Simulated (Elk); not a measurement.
# GaAs: convergence and level of theory in optics

How far do the settings move the optical read-outs of GaAs?

Method: DFT, PBE, all-electron APW+lo, Dirac cores, scalar-relativistic bands, independent-particle optical response without local fields, in Elk 11.2.3 (patched build).

Most raw output is cut from this account.

## (1) The structure

It takes space group F-43m (No. 216, cubic). The conventional cell has a = 5.654 Å, b = 5.654 Å, c = 5.654 Å, α = 90.00°, β = 90.00°, γ = 90.00°. Nearest to As lie 4 Ga at 2.45 Å. Nearest to Ga lie 4 As at 2.45 Å. Farther neighbours are not listed.

## (2) Ground state

First the ground state: is it a metal or has it a gap?

This step: DFT, PBE, all-electron APW+lo, Dirac cores, scalar-relativistic bands, ground state (Elk 11.2.3 (patched build)).

The input, elk.in:

```
tasks
  0
  120

xctype
  20

nempty
  12

lorbcnd
  .true.

rgkmax
  7.0

swidth
  0.0018375

maxscl
  100

epsengy
  1e-05

sppath
  './'

avec
  0.000000000000 5.341972295398 5.341972295398
  5.341972295398 0.000000000000 5.341972295398
  5.341972295398 5.341972295398 0.000000000000

atoms
  2
  'As.in'
  1
  0.750000000000 0.750000000000 0.750000000000   0.000 0.000 0.000
  'Ga.in'
  1
  0.000000000000 0.000000000000 0.000000000000   0.000 0.000 0.000

ngridk
  11 11 11
```

On the command line:

```bash
$ OMP_NUM_THREADS=4 elk
```

Wall time 19 s (4 threads of Arm Neoverse V2, shared host); peak memory 0.11 GiB.

Read-outs, printed or worked out from the files:

- total energy: -4205 Ha
- Fermi energy: 5.081 eV
- DOS at the Fermi level: 7.44e-4 states/eV/cell
- gap on the k-mesh: 0.5171 eV
- direct gap on the mesh: 0.5171 eV

There is a gap, 0.52 eV on this mesh (points off the mesh can give less), so no carriers' term is needed.

## (3) Independent particles

The spectrum is a sum over vertical transitions between filled and empty bands at the fixed density, so many empty bands are needed.

This step: DFT, PBE, all-electron APW+lo, Dirac cores, scalar-relativistic bands, independent-particle optical response without local fields (Elk 11.2.3 (patched build)).

elk.in: that of step 2 with these lines changed.

```diff
@@ -1,4 +1,6 @@
 tasks
-  0
-  120
+  121
+
+optcomp
+  1 1
 
@@ -17,9 +19,7 @@
 swidth
-  0.0018375
+  0.0055124
 
-maxscl
-  100
-
-epsengy
-  1e-05
+wplot
+  400 100 0
+  0.0 0.51449
```

On the command line:

```bash
$ OMP_NUM_THREADS=4 elk
```

The job ended after 1.6 s (4 threads; peak memory 0.04 GiB).

Numbers from this step:

| Property | Result |
| --- | --- |
| electronic dielectric constant ε∞, mean over x, y and z (by symmetry where fewer were run) | 19.01 |

The Im ε, E ∥ x has structure finer than the step of the table below, so its rows give means over 0.5 eV, whole bins alone (the curve runs from 0 to 14.0 eV). Peaks (eV: height): 0.52: 9.57, 2.13: 17.4, 4.09: 27.9, 4.90: 19.3.

Sum at mesh points, not converged in k; values under the direct gap are tails of Lorentzian lines. The Im ε, E ∥ x by photon energy; means over each step:

| photon energy (eV) | Im ε, E ∥ x |
| --- | --- |
| 0.5 | 5.91 |
| 1.0 | 1.85 |
| 1.5 | 4.55 |
| 2.0 | 11.1 |
| 2.5 | 10.1 |
| 3.0 | 11.9 |
| 3.5 | 12.3 |
| 4.0 | 23.8 |
| 4.5 | 14.5 |
| 5.0 | 16.4 |
| 5.5 | 9.59 |
| 6.0 | 6.69 |
| 6.5 | 5.83 |
| 7.0 | 4.79 |
| 7.5 | 2.88 |
| 8.0 | 2.68 |
| 8.5 | 2.15 |
| 9.0 | 2.03 |
| 9.5 | 1.73 |
| 10.0 | 1.21 |
| 10.5 | 1.08 |
| 11.0 | 0.962 |
| 11.5 | 0.736 |
| 12.0 | 0.603 |
| 12.5 | 0.550 |
| 13.0 | 0.487 |
| 13.5 | 0.423 |

## (4) RPA with local fields with scissors of 1.5 eV

The induced potential is part of this response.

This step: DFT, PBE, all-electron APW+lo, Dirac cores, scalar-relativistic bands, RPA, optical limit (Elk 11.2.3 (patched build)).

elk.in: that of step 3 with these lines changed.

```diff
@@ -1,3 +1,9 @@
 tasks
-  121
+  320
+
+fxctype
+  1
+
+gmaxrf
+  2.0
 
@@ -25,2 +31,5 @@
 
+scissor
+  0.055124
+
 sppath
```

On the command line:

```bash
$ OMP_NUM_THREADS=4 elk
```

Elapsed: 5.2 min, on 4 threads; peak memory 0.1 GiB.

Read-outs, printed or worked out from the files:

- electronic dielectric constant ε∞, mean over x, y and z (by symmetry where fewer were run): 10.56
- main peak of Im epsilon, first axis: 5.661 eV

The runs together. Table of Im ε by photon energy; read off at these points:

| photon energy (eV) | base run | RPA with local fields with scissors of 1.5 eV |
| --- | --- | --- |
| 0.00 | 0 | - |
| 0.50 | 9.35 | 0.112 |
| 1.00 | 1.54 | 0.296 |
| 1.50 | 5.73 | 0.929 |
| 2.00 | 11.6 | 9.69 |
| 2.13 | 17.3 | 6.54 |
| 2.50 | 9.73 | 1.67 |
| 3.00 | 12.2 | 5.54 |
| 3.50 | 11.1 | 10.6 |
| 4.00 | 25.8 | 9.04 |
| 4.10 | 27.9 | 9.53 |
| 4.50 | 11.9 | 10.9 |
| 4.90 | 19.3 | 8.94 |
| 5.00 | 18.4 | 9.44 |
| 5.50 | 9.03 | 20.4 |
| 5.67 | 9.93 | 23.9 |
| 6.00 | 6.14 | 10.6 |
| 6.50 | 5.72 | 17.2 |
| 7.00 | 5.07 | 8.17 |
| 7.50 | 2.97 | 5.94 |
| 8.00 | 2.85 | 5.28 |
| 8.50 | 1.99 | 5.49 |
| 9.00 | 1.90 | 3.14 |
| 9.50 | 1.81 | 2.74 |
| 10.00 | 1.21 | 1.86 |
| 10.50 | 1.05 | 1.93 |
| 11.00 | 0.976 | 2.02 |
| 11.50 | 0.757 | 1.32 |
| 12.00 | 0.595 | 1.10 |
| 12.50 | 0.563 | 1.13 |
| 13.00 | 0.499 | 0.881 |
| 13.50 | 0.413 | 0.712 |

ε∞ goes from 19.0 to 10.6, at 16 times the base run's time with the bands' step included (this step alone took 5.2 min, against 1.6 s). Kernel and scissors change together here, so their effects are mixed.

## (5) RPA with local fields with scissors of 2 eV

elk.in: that of step 4 with these lines changed.

```diff
@@ -32,3 +32,3 @@
 scissor
-  0.055124
+  0.073499
```

On the command line:

```bash
$ OMP_NUM_THREADS=4 elk
```

It took 5.2 min on 4 threads; peak memory 0.11 GiB; 19 min of CPU time.

Read-outs, printed or worked out from the files:

- electronic dielectric constant ε∞, mean over x, y and z (by symmetry where fewer were run): 9.581
- main peak of Im epsilon, first axis: 6.161 eV

The runs together. Table of Im ε by photon energy; read off at these points:

| photon energy (eV) | base run | RPA with local fields with scissors of 2 eV |
| --- | --- | --- |
| 0.00 | 0 | - |
| 0.50 | 9.35 | 0.0670 |
| 1.00 | 1.54 | 0.157 |
| 1.50 | 5.73 | 0.328 |
| 2.00 | 11.6 | 0.954 |
| 2.13 | 17.3 | 1.49 |
| 2.50 | 9.73 | 9.65 |
| 3.00 | 12.2 | 1.68 |
| 3.50 | 11.1 | 5.58 |
| 4.00 | 25.8 | 10.7 |
| 4.10 | 27.9 | 15.8 |
| 4.50 | 11.9 | 9.06 |
| 4.90 | 19.3 | 10.3 |
| 5.00 | 18.4 | 11.0 |
| 5.50 | 9.03 | 9.46 |
| 6.00 | 6.14 | 20.4 |
| 6.16 | 5.80 | 24.0 |
| 6.50 | 5.72 | 10.6 |
| 7.00 | 5.07 | 17.3 |
| 7.50 | 2.97 | 8.22 |
| 8.00 | 2.85 | 5.97 |
| 8.50 | 1.99 | 5.30 |
| 9.00 | 1.90 | 5.52 |
| 9.50 | 1.81 | 3.16 |
| 10.00 | 1.21 | 2.76 |
| 10.50 | 1.05 | 1.87 |
| 11.00 | 0.976 | 1.94 |
| 11.50 | 0.757 | 2.03 |
| 12.00 | 0.595 | 1.33 |
| 12.50 | 0.563 | 1.11 |
| 13.00 | 0.499 | 1.14 |
| 13.50 | 0.413 | 0.889 |

ε∞ goes from 19.0 to 9.58, at 16 times the base run's time with the bands' step included (this step alone took 5.2 min, against 1.6 s). Kernel and scissors change together here, so their effects are mixed.

## (6) RPA with local fields with scissors of 3 eV

Local fields let the induced charge screen the field inside the cell, which as a rule lowers ε, most along directions where the density is uneven.

elk.in: that of step 5 with these lines changed.

```diff
@@ -32,3 +32,3 @@
 scissor
-  0.073499
+  0.110248
```

On the command line:

```bash
$ OMP_NUM_THREADS=4 elk
```

Run time: 5.4 min. Hardware: 4 threads; peak memory 0.09 GiB.

Numbers from this step:

```
electronic dielectric constant ε∞, mean over x, y and z (by symmetry where fewer were run) : 8.193
main peak of Im epsilon, first axis                                                        : 7.162 eV
```

The runs together. The Im ε by photon energy; read off at these points:

| photon energy (eV) | base run | RPA with local fields with scissors of 3 eV |
| --- | --- | --- |
| 0.00 | 0 | - |
| 0.50 | 9.35 | 0.0322 |
| 1.00 | 1.54 | 0.0693 |
| 1.50 | 5.73 | 0.118 |
| 2.00 | 11.6 | 0.196 |
| 2.13 | 17.3 | 0.226 |
| 2.50 | 9.73 | 0.359 |
| 3.00 | 12.2 | 0.980 |
| 3.50 | 11.1 | 9.79 |
| 4.00 | 25.8 | 1.70 |
| 4.10 | 27.9 | 1.68 |
| 4.50 | 11.9 | 5.57 |
| 4.90 | 19.3 | 6.52 |
| 5.00 | 18.4 | 10.7 |
| 5.50 | 9.03 | 9.10 |
| 6.00 | 6.14 | 11.0 |
| 6.50 | 5.72 | 9.50 |
| 7.00 | 5.07 | 20.5 |
| 7.17 | 3.69 | 24.0 |
| 7.50 | 2.97 | 10.7 |
| 8.00 | 2.85 | 17.3 |
| 8.50 | 1.99 | 8.26 |
| 9.00 | 1.90 | 6.00 |
| 9.50 | 1.81 | 5.34 |
| 10.00 | 1.21 | 5.57 |
| 10.50 | 1.05 | 3.20 |
| 11.00 | 0.976 | 2.79 |
| 11.50 | 0.757 | 1.89 |
| 12.00 | 0.595 | 1.97 |
| 12.50 | 0.563 | 2.06 |
| 13.00 | 0.499 | 1.35 |
| 13.50 | 0.413 | 1.12 |

ε∞ goes from 19.0 to 8.19, at 16 times the base run's time with the bands' step included (this step alone took 5.4 min, against 1.6 s). Kernel and scissors change together here, so their effects are mixed.

## (7) The ladder

Times include the step that made the bands; memory is that of the last step alone.

Times are for 4 threads of Arm Neoverse V2, shared host. The series side by side:

| no. | run | electronic dielectric constant ε∞, mean over x, y and z (by symmetry where fewer were run) | time | memory (GiB) |
| --- | --- | --- | --- | --- |
| 1 | independent particles | 19.01 | 21 s | 0.04 |
| 2 | RPA with local fields with scissors of 1.5 eV | 10.56 | 5.5 min | 0.1 |
| 3 | RPA with local fields with scissors of 2 eV | 9.581 | 5.5 min | 0.11 |
| 4 | RPA with local fields with scissors of 3 eV | 8.193 | 5.7 min | 0.09 |

## (8) What came out

```json
{
  "electronic dielectric constant ε∞, mean over x, y and z (by symmetry where fewer were run) (independent particles)": "19.0"
}
```

What this shows: ε∞ moves most in “RPA with local fields with scissors of 3 eV” (-57 %), “RPA with local fields with scissors of 2 eV” (-50 %) and “RPA with local fields with scissors of 1.5 eV” (-44 %). On the mesh the gap is 0.52 eV and the least direct gap 0.52 eV. Across the runs of step 7 the electronic dielectric constant ε∞, mean over x, y and z (by symmetry where fewer were run) runs from 8.19 (RPA with local fields with scissors of 3 eV) to 19.0 (independent particles), while the wall time spans a factor of 16. In the base spectrum excitons and phonon-assisted transitions are missing, and so are local fields; PBE gaps are as a rule too small, which pulls the onset down and ε∞ up. In the base run the sum runs over mesh points 0.17 Å⁻¹ apart with no interpolation, so peaks are partly noise of the mesh; over so small a direct gap single mesh points weigh heavily, so ε∞, n and their changes from run to run can be far off.

[Machine, clock and banner lines and Python warnings are left out of the logs.]

[Logs are printed without paths, hosts, clocks, repeated set-up lines and the standing remarks that a program may print on its own settings, such as how far it seeks lower states.]

[Hosts, paths, dates, database ids (printed as entryN), source tags and the programs' standing remarks are cut or masked in the printed files.]
